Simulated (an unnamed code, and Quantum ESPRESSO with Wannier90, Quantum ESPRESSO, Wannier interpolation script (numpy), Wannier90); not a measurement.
**Do two codes agree on the Hall response of FeCo?**

The same cell of FeCo goes through two programs. Which numbers are robust?

Program: unnamed code, and Quantum ESPRESSO with Wannier90. Level of theory: PBEsol, plane waves, spinors with spin–orbit coupling; Wannier interpolation. Results are calculated unless marked as measured.

### Step 1. Set-up

Symmetry: Pm-3m, No. 221, cubic system. Conventional cell: a = 2.857 Å, b = 2.857 Å, c = 2.857 Å, α = 90.00°, β = 90.00°, γ = 90.00°. Nearest to Fe lie 8 Co at 2.47 Å. Nearest to Co lie 8 Fe at 2.47 Å. Farther neighbours are not listed.

The cell is taken from the Crystallography Open Database. 

### Step 2. The state with spin–orbit coupling, the unnamed code

Without spin–orbit coupling the anomalous Hall conductivity of a collinear magnet vanishes, so the run uses two-component states. It also sets the energy scale for the windows of the Wannier step. With the coupling on, the direction of the moments lowers the symmetry and decides which components may be finite. A path through the zone is solved too, as a test for the model.

Starting order: parallel moments, majority spin along (0.00, 0.00, 1.00).

File input.yaml:

```yaml
crystal:
  lattice:
    - [2.857, 0.0, 0.0]
    - [0.0, 2.857, 0.0]
    - [0.0, 0.0, 2.857]
  atoms:
    - { symbol: Fe, position: [0.5, 0.5, 0.5], spin: 2.8, spin_axis: [0.0, 0.0, 1.0] }
    - { symbol: Co, position: [0.0, 0.0, 0.0], spin: 1.8, spin_axis: [0.0, 0.0, 1.0] }
kpoints:
  mp_grid: { grid: [7, 7, 7] }
  band_path:
    path:
      - [0.0, 0.0, 0.0]
      - [0.0, 0.5, 0.0]
      - [0.5, 0.5, 0.0]
      - [0.0, 0.0, 0.0]
      - [0.5, 0.5, 0.5]
      - [0.0, 0.5, 0.0]
    npoints: 15
scf:
  occupations: { method: fermi_dirac, width: 0.05 }
  n_extra_bands: 21
  max_iter: 120
hamiltonian:
  xc: pbesol
  pseudopotentials: { kind: nc_fr }
magnetization:
  noncollinear: true
  spin_orbit: true
basis:
  ecutwfc: 1040.0
output:
  write_bands: true
  eigenvalues: true
checkpoint:
  write: ck
```

Command:

```console
dft run input.yaml --threads 4 --pin off --max-ram 8192MiB --backend cpu --events-out ev --progress --plain --runs-dir out
```

Numbers of over 12 decimals in the logs are rounded to 6 here.

The program printed:

```text
Warning: basis.ecutwfc = 1040 eV is below the records' recommended 1306.14654 eV, and the density's cutoff is lower with it unless basis.ecutrho_ratio is high enough to keep the records' density cutoff: compare with a run at a higher cutoff
scf.n_extra_bands = 21 over 33 filled bands (N_el = 33.0): the run solves 54 bands
Engine: dft, x86_64-unknown-linux-gnu
Pseudopotentials: kind: nc_fr
[...]
k-point 0: bands = [... 29 lower, 17.1170, 17.1899, 17.2312, 17.2698, 18.9668, 18.9680, 19.7473, 19.7861, ... 17 higher]
  k-point 1: bands = [... 29 lower, 17.0379, 17.0872, 17.1278, 17.1934, 18.7568, 19.0447, 19.3496, 19.4255, ... 17 higher]
  k-point 2: bands = [... 29 lower, 16.8017, 17.0220, 17.0868, 17.4748, 18.1603, 18.5860, 18.6596, 19.2139, ... 17 higher]
  k-point 39: bands = [... 29 lower, 16.2949, 16.3469, 16.3566, 18.7435, 18.7459, 19.6532, 19.6554, 22.5107, ... 17 higher]
[key lines of the parts left out:]
SCF converged after 17 iterations
Magnetization: |M| = 4.5422 μB,  M = (+0.0000, +0.0000, +4.5422) μB
Free energy (F): -7564.900480 eV
Fermi energy:    18.200665 eV
```

It took 68 s on 4 threads of Intel Xeon at 2.50GHz (Skylake/Cascade Lake), shared host; peak memory 0.66 GiB; 3.1 min of CPU time.

This step gave:

```yaml
fermi_energy: 18.20 eV
magnetization: 4.542 μB
```

The run ends ferromagnetic, in the typed pattern.

The cutoff lies under the one recommended for these potentials, to save time; total energies need not be converged at it.

### Step 3. The Wannier set

The dense sums are done on a tight-binding model made from this coarse mesh. The frozen window covers the Fermi energy, where the model has to be best; the outer window reaches high to give the trial orbitals states to project on.

Trial orbitals: Fe 4s, Fe 4p, Fe 3d, Co 4s, Co 4p and Co 3d (36 spinor functions). The windows are counted from the Fermi energy of the run before: outer to 48.0 eV above it, frozen to 3.0 eV.

input.yaml, the sections that differ from step 2:

```yaml
kpoints:
  mp_grid: { grid: [7, 7, 7] }
checkpoint:
  read: ck
  post_process_only: true
output:
  wannier:
    kmesh: [5, 5, 5]
    projections:
      - { species: Fe, l: s, shell: 4 }
      - { species: Fe, l: p, shell: 4 }
      - { species: Fe, l: d, shell: 3 }
      - { species: Co, l: s, shell: 4 }
      - { species: Co, l: p, shell: 4 }
      - { species: Co, l: d, shell: 3 }
    seedname: w
    disentanglement:
      window: [8.92, 66.2]
      frozen_window: [8.92, 21.2]
      conv_tol: 1.0e-07
      mix: 1.0
    minimise: true
    conv_tol: 1.0e-05
    max_iter: 1500
    write_tb: true
    ahc: { kmesh: [15, 15, 15], sigma_tolerance_s_per_cm: 10.0 }
# crystal, scf, hamiltonian, magnetization, basis: as in step 2
```

The program printed:

```text
[...]
Fe: the file doesn't list 4p, so it is added from the neutral free atom
Co: the file doesn't list 4p, so it is added from the neutral free atom
[...]
Crystal: 2 atoms, lattice volume = 23.320 Å³
Basis set: ecut = 1040 eV, 1791 PW (Γ)
Bands: 54, of which v1, the nominal top of the filled ones, is band 33 counted from 1 (32 counted from 0)
Symmetry: 8 space group operations + 8 with time reversal
[...]
k-point 2: bands = [... 29 lower, 16.8017, 17.0220, 17.0868, 17.4748, 18.1603, 18.5860, 18.6596, 19.2139, ... 17 higher]
  k-point 39: bands = [... 29 lower, 16.2949, 16.3469, 16.3566, 18.7435, 18.7459, 19.6532, 19.6554, 22.5107, ... 17 higher]
Wannier search: line search 1 of at most 1500: gauge-dependent spread (as the search counts it) 12.6095815 Å², largest recent change 5.1e0 Å² and fall left 2.8e-2 Å² against conv_tol 1.0e-5 Å², 0 stops escaped
[key lines of the parts left out:]
Magnetization: |M| = 4.5422 μB,  M = (+0.0000, -0.0000, +4.5422) μB
Free energy (F): -7564.900480 eV
Fermi energy:    18.200665 eV
```

Wall time 4.4 min (4 threads); peak memory 1.4 GiB; 12 min of CPU time.

This step gave:

```
gauge-invariant spread                         : 20.04 Å²
total spread                                   : 24.78 Å²
line searches of the spread                    : 30
subspace iterations                            : 45
mean miss of frozen states between mesh points : 0.004658 eV
```

The run warns that some states missed the solver's threshold; the test on the path below shows whether that reached the model.

### Step 4. Berry-phase sums

Now the model is summed over the zone. Several meshes show the convergence; the finer ones use the symmetry of the state to skip equivalent points.

A script picks the subspace from the projections, lowers the spread by a short descent, and takes spin and orbital operators from the orthonormalised projections. Pairs of states closer than 0.02 eV are damped in the spin and orbital sums (the key broadening serves the optics alone). Meshes are rounded to multiples of the Wannier mesh, and the results are averaged over the point group, which imposes its zeros and equalities. The tops of the windows are set anew from the energies on the Wannier mesh. Vectors are given as (σ_yz, σ_zx, σ_xy). The axis is that of the majority spin, which the programs print as a positive magnetization (up less down electrons); the magnetic moment of electrons points against their spin, so papers that count along it give the other sign.

File berry.in:

```
seed = w
model = projections
fermi_energy = 18.20066
temperature = 300
threads = 4
electrons = 17
moments = 0.000 0.000 2.729  0.000 -0.000 1.780
meshes = 35 35 35  75 75 75  110 110 110
reduce_mesh = true
outer_window = 8.92 66.08
frozen_window = 8.92 21.20
subspace_iterations = 15
spread_steps = 150
start = atomic
broadening = 0.2
plane = -0.5 -0.5 -0.0  1 0 0  0 1 0
plane_points = 61
node_window = 0.2
node_mesh = 14
tight_binding_limit = true
bands_file = bands.tsv
path = 0 0 0  0 0.5 0  0.5 0.5 0  0 0 0  0.5 0.5 0.5  0 0.5 0
check_window = 1.5
```

Command:

```console
python berry.py berry.in
```

The program printed:

```text
Wannier interpolation of Berry-phase quantities

 bands 88, functions 36, k-points 125 (5 5 5), neighbours 6
 states in the outer window: 64 to 71; frozen: 20 to 24
 subspace: Omega_I = 20.0581 A^2 after 15 iterations; least singular value of the projections 7.31e-02; spread descent 46 steps; share on the trial orbitals 0.9891
 total spread 32.6675 A^2
   n      centre (A)                     spread (A^2)
   1    1.4285    1.4285    1.4285     1.3104
   2    1.4285    1.4285    1.4285     1.3091
   3    1.4285    1.4285    1.4285     1.4840
   4    1.4285    1.4285    1.4285     1.5431
   5    1.4285    1.4285    1.4285     1.4841
   6    1.4285    1.4285    1.4285     1.5432
[...]
sums are averaged over 16 operations of the point group (8 with time reversal)
 Fermi level of the model for 17 electrons at 300 K: 18.2179 eV (+17 meV from the typed one)

 bands on the path within 1.5 eV of the Fermi level: miss against the run's own, r.m.s. 5.9 meV, largest 39 meV (1204 levels)
 model ready after 124 s

 anomalous Hall conductivity at the Fermi level (S/cm)
   mesh            T = 0: yz          zx          xy    |  T: yz          zx          xy       seconds   points summed
   35   35   35          0.0         0.0      -258.9  |         0.0         0.0      -267.1     128.3     42875
   75   75   75          0.0         0.0      -288.3  |         0.0         0.0      -290.3     116.3     36000
  110  110  110          0.0         0.0      -272.9  |         0.0         0.0      -289.0     354.9    117000
 mesh 35 35 35: spin Hall z:xy x:yz y:zx       1.7     590.7     613.4; orbital    2132.4    2057.0    2039.7; Nernst   0.000   0.000   0.254
 mesh 75 75 75: spin Hall z:xy x:yz y:zx      -3.1     501.9     610.6; orbital    2107.6    2061.4    2019.0; Nernst   0.000   0.000   0.342
 mesh 110 110 110: spin Hall z:xy x:yz y:zx      -1.7     515.7     620.0; orbital    2122.5    2076.7    2033.4; Nernst   0.000   0.000   0.364
 without the off-diagonal position elements, mesh 75 75 75, at T:         0.0         0.0      -285.9
 largest part removed by the averaging on the shifted mesh 35 35 35 (noise of model and mesh): ahc 1, shc 81, ohc 34

 at the Fermi level, T = 300 K: states below 17.000, density of states 1.354 /eV a cell
 anomalous Nernst conductivity yz zx xy (A/(m K)):     0.000     0.000     0.364
 plasma energies xx yy zz (eV):    6.235    6.235    6.164
 spin moment of the model (muB):    0.000    0.000    4.600
 orbital moment about the atoms (muB):   0.0000   0.0000   0.1424
 spin Hall conductivity ((hbar/e) S/cm); rows current, columns field
   x         0.0        0.0        0.0
             0.0        0.0      515.7
             0.0     -620.0        0.0
   y         0.0        0.0     -515.7
             0.0        0.0        0.0
           620.0        0.0        0.0
   z         0.0       -1.7        0.0
             1.7        0.0        0.0
             0.0        0.0        0.0
 orbital (atom-centred) Hall conductivity ((hbar/e) S/cm); rows current, columns field
   x         0.0        0.0        0.0
             0.0        0.0     2076.7
             0.0    -2033.4        0.0
   y         0.0        0.0    -2076.7
             0.0        0.0        0.0
          2033.4        0.0        0.0
   z         0.0     2122.5        0.0
         -2122.5        0.0        0.0
             0.0        0.0        0.0
[...]
curvature map on 61 x 61 points: largest |Omega| x y z (A^2)        0.0        0.0       28.4

 touching points of neighbouring bands within 0.2 eV: 5 found (14 s; the search isn't exhaustive)
    k (fractional)              lower band  E-EF (eV)  Chern number
  -0.0113   0.3787   0.0000       19      -0.020 line or unresolved
   0.3787  -0.0113   0.0000       19      -0.020 line or unresolved
  -0.0131   0.3698   0.0000       19       0.014 line or unresolved
   0.3698  -0.0131   0.0000       19       0.014 line or unresolved
   0.0000   0.0000   0.4461       20      -0.180 line or unresolved

 done after 827 s
```

Elapsed: 14 min, on 4 threads; peak memory 0.58 GiB.

The model follows the run's bands within 1.5 eV of the Fermi energy to 5.9 meV r.m.s. and 39 meV at worst, inside the 50 and 400 meV that were set as limits.

On the meshes from coarse to fine the Hall conductivity along the spin axis at 300 K reads -267, -290 and -289 S/cm. The last step changes it by under 1 %, so at the Fermi energy the sum has settled for this model.

On the meshes from coarse to fine the spin Hall component z:xy at 300 K reads 2, -3 and -2 (hbar/e) S/cm. The value is small, and the last step changes it by about 1.

T = 300 K, mesh [110, 110, 110]. Anomalous Hall conductivity, xy against shift of the Fermi energy, zero at the neutral filling:

| shift of the Fermi energy (eV) | anomalous Hall conductivity, xy (S/cm) |
| --- | --- |
| -1.50 | 1349 |
| -1.35 | -37.4 |
| -1.20 | -393 |
| -1.05 | -456 |
| -0.95 | -205 |
| -0.80 | -227 |
| -0.65 | -146 |
| -0.50 | -132 |
| -0.35 | -118 |
| -0.20 | -219 |
| -0.05 | -256 |
| 0.00 | -289 |
| 0.05 | -302 |
| 0.20 | -47.9 |
| 0.35 | -641 |
| 0.50 | -427 |
| 0.65 | -314 |
| 0.80 | 249 |
| 0.95 | -172 |
| 1.05 | -1690 |
| 1.20 | -63.3 |
| 1.35 | 159 |
| 1.50 | 80.5 |

T = 300 K, mesh [110, 110, 110]. Spin Hall conductivity, z:xy against shift of the Fermi energy, zero at the neutral filling:

shift of the Fermi energy (eV), spin Hall conductivity, z:xy ((hbar/e) S/cm) and a bar from the least value:
```
    -1.50        212 ##############
    -1.40        115 ########
    -1.30         96 #######
    -1.20         89 #######
    -1.10        162 ###########
    -1.00        202 #############
    -0.90        196 #############
    -0.80        123 #########
    -0.65         34 ####
    -0.55         29 ###
    -0.45         24 ###
    -0.35         28 ###
    -0.25          6 ##
    -0.15        -15 #
    -0.05         -7 #
     0.00         -2 ##
     0.05         13 ###
     0.15        109 ########
     0.25        144 ##########
     0.35         27 ###
     0.45         39 ####
     0.55        149 ##########
     0.65        414 #########################
     0.80        501 ##############################
     0.90        361 ######################
     1.00        103 ########
     1.10        -32 
     1.20         42 ####
     1.30        140 ##########
     1.40        188 ############
     1.50        232 ###############
```

### Step 5. Self-consistent run, Quantum ESPRESSO

The second program starts from the same cell and the same pattern of moments (typed as fractions of the valence charge, somewhat larger).

Starting order: parallel moments, majority spin along (0.00, 0.00, 1.00).

File scf.in:

```
&control
  calculation = 'scf', prefix = 'w', outdir = './tmp', pseudo_dir = './pseudo'
/
&system
  ibrav = 0, nat = 2, ntyp = 2
  ecutwfc = 82
  occupations = 'smearing', smearing = 'fd', degauss = 0.003675
  nbnd = 55
  noncolin = .true., lspinorb = .true.
  starting_magnetization(1) = 0.262, angle1(1) = 0.0000, angle2(1) = 0.0000
  starting_magnetization(2) = 0.159, angle1(2) = 0.0000, angle2(2) = 0.0000
/
&electrons
  conv_thr = 1e-09, mixing_beta = 0.4, mixing_mode = 'plain', electron_maxstep = 100
/
CELL_PARAMETERS angstrom
 2.85700000 0.00000000 0.00000000
 0.00000000 2.85700000 0.00000000
 0.00000000 0.00000000 2.85700000
ATOMIC_SPECIES
 Fe 1.0 Fe.upf
 Co 1.0 Co.upf
ATOMIC_POSITIONS crystal
 Fe 0.50000000 0.50000000 0.50000000
 Co 0.00000000 0.00000000 0.00000000
K_POINTS automatic
 7 7 7 0 0 0
```

Command:

```console
OMP_NUM_THREADS=1 mpirun -n 4 pw.x -nk 4 -in scf.in > scf.out
```

The program printed:

```text
[excerpt: banner, timings and solver notes left out]
Program PWSCF v.7.5 starts
     bravais-lattice index     =            0
     lattice parameter (alat)  =       5.3989  a.u.
     unit-cell volume          =     157.3719 (a.u.)^3
     number of atoms/cell      =            2
     number of atomic types    =            2
     number of electrons       =        33.00
     number of Kohn-Sham states=           55
[...]
Called by *egterg:
     Called by h_psi:
     General routines
     Parallel routines
=------------------------------------------------------------------------------=
   JOB DONE.
=------------------------------------------------------------------------------=
=------------------------------------------------------------------------------=
   JOB DONE.
=------------------------------------------------------------------------------=
[key lines of the parts left out:]
total magnetization       =     0.00    -0.00     4.54 Bohr mag/cell
!    total energy              =    -556.01885327 Ry
the Fermi energy is    18.2015 ev
convergence has been achieved in  12 iterations
```

This step gave:

* Fermi energy: 18.20 eV
* magnetization: 0, 0, 4.54 μB
* absolute magnetization: 4.82 μB

The run ends ferromagnetic, in the typed pattern.

### Step 6. Non-self-consistent run

This interface needs every point of a uniform mesh, without symmetry, and many empty states for the outer window.

File nscf.in:

```
&control
  calculation = 'nscf', prefix = 'w', outdir = './tmp', pseudo_dir = './pseudo', verbosity = 'low'
/
&system
  ibrav = 0, nat = 2, ntyp = 2
  ecutwfc = 82
  occupations = 'smearing', smearing = 'fd', degauss = 0.003675
  nbnd = 90
  noncolin = .true., lspinorb = .true.
  starting_magnetization(1) = 0.262, angle1(1) = 0.0000, angle2(1) = 0.0000
  starting_magnetization(2) = 0.159, angle1(2) = 0.0000, angle2(2) = 0.0000
  nosym = .true., noinv = .true.
/
&electrons
  conv_thr = 1e-09, mixing_beta = 0.4, mixing_mode = 'plain', electron_maxstep = 100, diago_full_acc = .true.
/
CELL_PARAMETERS angstrom
 2.85700000 0.00000000 0.00000000
 0.00000000 2.85700000 0.00000000
 0.00000000 0.00000000 2.85700000
ATOMIC_SPECIES
 Fe 1.0 Fe.upf
 Co 1.0 Co.upf
ATOMIC_POSITIONS crystal
 Fe 0.50000000 0.50000000 0.50000000
 Co 0.00000000 0.00000000 0.00000000
K_POINTS crystal
125
 0.0000000000 0.0000000000 0.0000000000 0.00800000
 0.0000000000 0.0000000000 0.2000000000 0.00800000
 0.0000000000 0.0000000000 0.4000000000 0.00800000
 ... (the rest of the uniform mesh)
```

Command:

```console
OMP_NUM_THREADS=1 mpirun -n 4 pw.x -nk 4 -in nscf.in > nscf.out
```

The program printed:

```text
[excerpt: banner, timings and solver notes left out]
[banner, memory and clock lines left out]
     bravais-lattice index     =            0
     lattice parameter (alat)  =       5.3989  a.u.
     unit-cell volume          =     157.3719 (a.u.)^3
     number of atoms/cell      =            2
     number of atomic types    =            2
     number of electrons       =        33.00
     number of Kohn-Sham states=           90
     kinetic-energy cutoff     =      82.0000  Ry
     charge density cutoff     =     328.0000  Ry
[...]
new r_m :   0.3572 (alat units)  1.9287 (a.u.) for type    2
     The potential is recalculated from file :
     ./tmp/w.save/charge-density
     Starting wfcs are   40 randomized atomic wfcs +   50 random wfcs
     Band Structure Calculation
     End of band structure calculation
     Number of k-points >= 100: set verbosity='high' to print the bands.
     the Fermi energy is    18.1947 ev
     (compare with:    18.2015 eV, computed in scf)
     XML data file, pseudopotentials, collected wavefunctions
```

### Step 7. Overlaps, projections and spin matrices

Overlaps between neighbouring points give spreads and the position operator; the spin matrices serve the spin current.

File pw2wan.in:

```
&inputpp
  outdir = './tmp', prefix = 'w', seedname = 'w'
  write_mmn = .true., write_amn = .true., write_spn = .true., spn_formatted = .true.
/
```

Command:

```console
OMP_NUM_THREADS=1 mpirun -n 4 pw2wannier90.x -in pw2wan.in > pw2wannier90.out
```

The program printed:

```text
[excerpt: banner, timings and solver notes left out]
[banner, memory and clock lines left out]
     Reading nscf_save data
     ./tmp/w.save/
     IMPORTANT: XC functional enforced from input :
     Exchange-correlation= PBESOL
                           (   1   4  10   8   0   0   0)
     Any further DFT definition will be discarded
     Please, verify this is what you really want
     Reading collected, re-writing distributed wavefunctions
      Spin CASE ( non-collinear )
  Wannier mode is: standalone
  -----------------
  *** Reading nnkp
  -----------------
[...]
0.500000    0.500000    0.500000  1  1  1    1.000000
[... cut ...]
  *** Compute  A projections
  Number of local k points =      125
  AMN calculated
  ---------------
  *** Compute  M
  ---------------
  Number of local k points =      125
  MMN calculated
  ------------------
  *** Compute  Spin
  ------------------
  Number of local k points =      125
  SPIN calculated
  *** Orbital terms are not computed
  *** SHC terms are not computed
  ----------------
  *** Write bands
  ----------------
  *** Plot info is not printed
  *** Parity info is not printed
  ------------
  *** Stop pp
  ------------
     Internal routines:
     Internal routines:
```

[end of part 1 of 2]

[Logs and program files are shortened in this print: banners, set-up blocks, solver, clock and traceback lines can be left out without a mark of their own.]

[Logs are printed without paths, hosts, clocks, repeated set-up lines and the standing remarks that a program may print on its own settings, such as how far it seeks lower states.]

[Hosts, paths, dates, database ids (printed as entryN), source tags and the programs' standing remarks are cut or masked in the printed files.]

[Where a cell is said to come from a database of computed structures, the database is the Materials Project.]

[Lattice constants of own cells that a recipe calls measured were typed without a cited source.]
